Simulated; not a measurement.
**IrO2 (P4_2/mnm): the Drude term of Re ε in the infrared**

Re ε of IrO2 (P4_2/mnm) along x at low photon energies is read from one computed spectrum; the carriers' damping was typed as γ = 0.05 eV. x, y and z are the Cartesian axes of the input cell.

Cell: a, b, c = 4.505, 4.505, 3.159 Å (primitive vectors), 6 atoms.

Method: PBE, independent particles, k-mesh 8×8×10 with interpolation inside its cells, Gaussian parameter 0.1 eV.

Launch of the response step: `dft run input.yaml --threads 4 --pin off --max-ram 8192MiB --backend cpu --events-out ev --progress --plain --runs-dir out`. The run took 2.3 min, on 4 threads of AMD EPYC (Zen 3) (shared host).

```
photon energy E (eV)  wavelength (µm)    Re ε
                0.25             4.96  -246.5
                0.30             4.13  -169.7
                0.35             3.54  -123.2
                0.40             3.10   -93.2
                0.50             2.48   -57.9
                0.60             2.07   -38.5
                0.70             1.77       ?
```

A Drude term over a constant background gives Re ε = ε_b − ωp²/(E² + γ²), linear in 1/(E² + γ²).

Working, on the rows shown:

| x = 1/(E² + γ²) (eV⁻²) | y = Re ε |
| --- | --- |
| 15.3846 | -246.5 |
| 10.8108 | -169.7 |
| 8 | -123.2 |
| 6.15385 | -93.2 |
| 3.9604 | -57.9 |
| 2.75862 | -38.5 |

Means: x̄ = 7.8447, ȳ = -121.5. Σ(x − x̄)(y − ȳ) = -1803, Σ(x − x̄)² = 109.5. Slope = -1803 / 109.5 = -16.47; intercept = ȳ − slope · x̄ = 7.6668. The line misses the rows shown by at most 0.86.

Problem. What does the fit predict for the withheld row, and how well does it do?

Solution. At x = 2.0305 the line gives y = -25.766. The run gave -27.1, so the extrapolation is off by 1.3, 0.6 % of the range in the table.

Refitted with all rows, the slope is -16.42 and the intercept 7.1393. These give ωp = √(−slope) = 4.05 eV, against 4.16 eV from the program's Fermi-surface sum, and an intercept of 7.1. Taking the program's Drude term off the rows leaves 19 at the lowest energy and 8 at the highest, so the background isn't constant: interband transitions lie in or near the window, and neither fitted number can be trusted. The cell comes from an older database entry, whose edges can be off by a per cent or so. The values come from a sum over the points of one k-mesh and carry its error, which is largest for Fermi-surface quantities. Spin-orbit coupling is left out.

[Logs are printed without paths, hosts, clocks, repeated set-up lines and the standing remarks that a program may print on its own settings, such as how far it seeks lower states.]
